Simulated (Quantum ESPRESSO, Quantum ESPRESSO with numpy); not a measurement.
## AgBr: hole mobility, acoustic against temperature, fitted and tested on a withheld row

The database entry behind the starting cell differs from later determinations by our own check (about 0.6 % short of the room-temperature cell), so it need not match the best structure at ambient conditions.

System: AgBr, 1 Ag and 1 Br in the cell, space group Fm-3m. Cell as run: a = 3.948, b = 3.948, c = 3.948 Å, angles 60.0, 60.0, 60.0°, 2 atoms. From the study “What limits the mobility in AgBr”.

Method: DFT LDA, scalar-relativistic, plane waves, PseudoDojo norm-conserving pseudopotentials (Quantum ESPRESSO 7.5). Settings shared by all rows: cutoff 86 Ry, fixed occupations. The relaxation-time mobilities include in-scattering, computed again from the inputs after a first pass without it. The continuum model cannot tell whether a carrier traps itself on a few atoms, as holes do in many halides and oxides. Two models stand side by side: the polaron model dresses the carrier and counts polar modes alone, while the relaxation-time model keeps the bare mass and adds acoustic and impurity scattering, so their mobilities need not agree. Hellwarth's formula also reads low where kT is well under the phonon energy, by about 3kT/2ħω. These are closed-form models on parabolic, isotropic bands, good for trends.

Models at n = N_ionised = 1e16 cm^-3; no intervalley or optical deformation scattering.

Computed values, one withheld:

| temperature (K) | hole mobility, acoustic (cm²/Vs) |
| --- | --- |
| 100 | 2840 |
| 150 | 1540 |
| 200 | 1000 |
| 300 | 546 |
| 400 | ? |
| 500 | 254 |
| 700 | 153 |

Choose a law, fit it, and give the withheld hole mobility, acoustic (temperature = 400 K).

**Law.** Phonon-limited mobilities often follow a power of the temperature over a limited range, a straight line of ln μ against ln T. Only rows from 200 K up are used. In symbols, ln μ = c0 + c1 ln T, with hole mobility, acoustic in cm²/Vs.

**Fit.** Least squares on 4 rows: the means are 5.94195 for ln T and 5.94453 for ln μ; the sums about the means are Sxx = 0.916402 and Sxy = -1.37316. So c1 = Sxy/Sxx = -1.4984 and c0 = 5.94453 − c1 × 5.94195 = 14.848.

```csv
temperature (K),ln T,ln μ,computed,fit,computed − fit
200,5.2983,6.9078,1000,1001.3,-1.3
300,5.7038,6.3026,546,545.3,0.7
500,6.2146,5.5373,254,253.7,0.3
700,6.5511,5.0304,153,153.2,-0.2
```

The exponent is c1 = -1.5, so μ goes as T^-1.5 over this range. This recovers the T^(−3/2) law that the deformation-potential formula has built in.

**Prediction.** At temperature = 400 K, ln T = 5.9915, the fit gives ln μ = 5.8703, so the law predicts 354.4 cm²/Vs. The computed value is 355 cm²/Vs, within one unit of its last digit of the prediction. The row lies between fitted rows, so this is an interpolation.

Measured cost of this study's runs, whether or not they are used above (LDA, AgBr, 2 atoms, cutoff 86 Ry), on shared hosts:

| program | run | k-mesh | dense mesh | hardware | runs | wall time |
| --- | --- | --- | --- | --- | --- | --- |
| Quantum ESPRESSO's pw.x | SCF | 6×6×6 | – | 4 MPI ranks of Arm Neoverse V1 | 1 | 4.7 s |
| Quantum ESPRESSO's pw.x | cell relaxation | 10×10×10 | – | 4 MPI ranks of Arm Neoverse V1 | 1 | 86 s |
| Quantum ESPRESSO's pw.x | SCF | 10×10×10 | – | 4 MPI ranks of Arm Neoverse V1 | 1 | 15 s |
| Quantum ESPRESSO's pw.x | states at fixed density | 20×20×20 | 20×20×20 | 4 MPI ranks of Arm Neoverse V1 | 1 | 46 s |
| Quantum ESPRESSO's pw.x | bands at fixed density | – | – | 4 MPI ranks of Arm Neoverse V1 | 8 | 1.8 to 27 s each |
| Quantum ESPRESSO's pw.x | SCF | 8×8×8 | – | 4 MPI ranks of Arm Neoverse V1 | 6 | 9.9 to 20 s each |
| Quantum ESPRESSO's ph.x | phonons by linear response | 10×10×10 | – | 4 MPI ranks of Arm Neoverse V1 | 1 | 6.6 min |
| Quantum ESPRESSO's dynmat.x | zone-centre modes, IR and Raman | 10×10×10 | – | 1 thread of Arm Neoverse V1 | 2 | 0.45 s each |

Each time is that of one step. Some steps read the files of earlier runs, which need not all be listed here.

[Launcher and loader lines and one remark on files are left out of these logs.]

[Logs are printed without paths, hosts, clocks, repeated set-up lines and the standing remarks that a program may print on its own settings, such as how far it seeks lower states.]

[Hosts, paths, dates, database ids (printed as entryN), source tags and the programs' standing remarks are cut or masked in the printed files.]
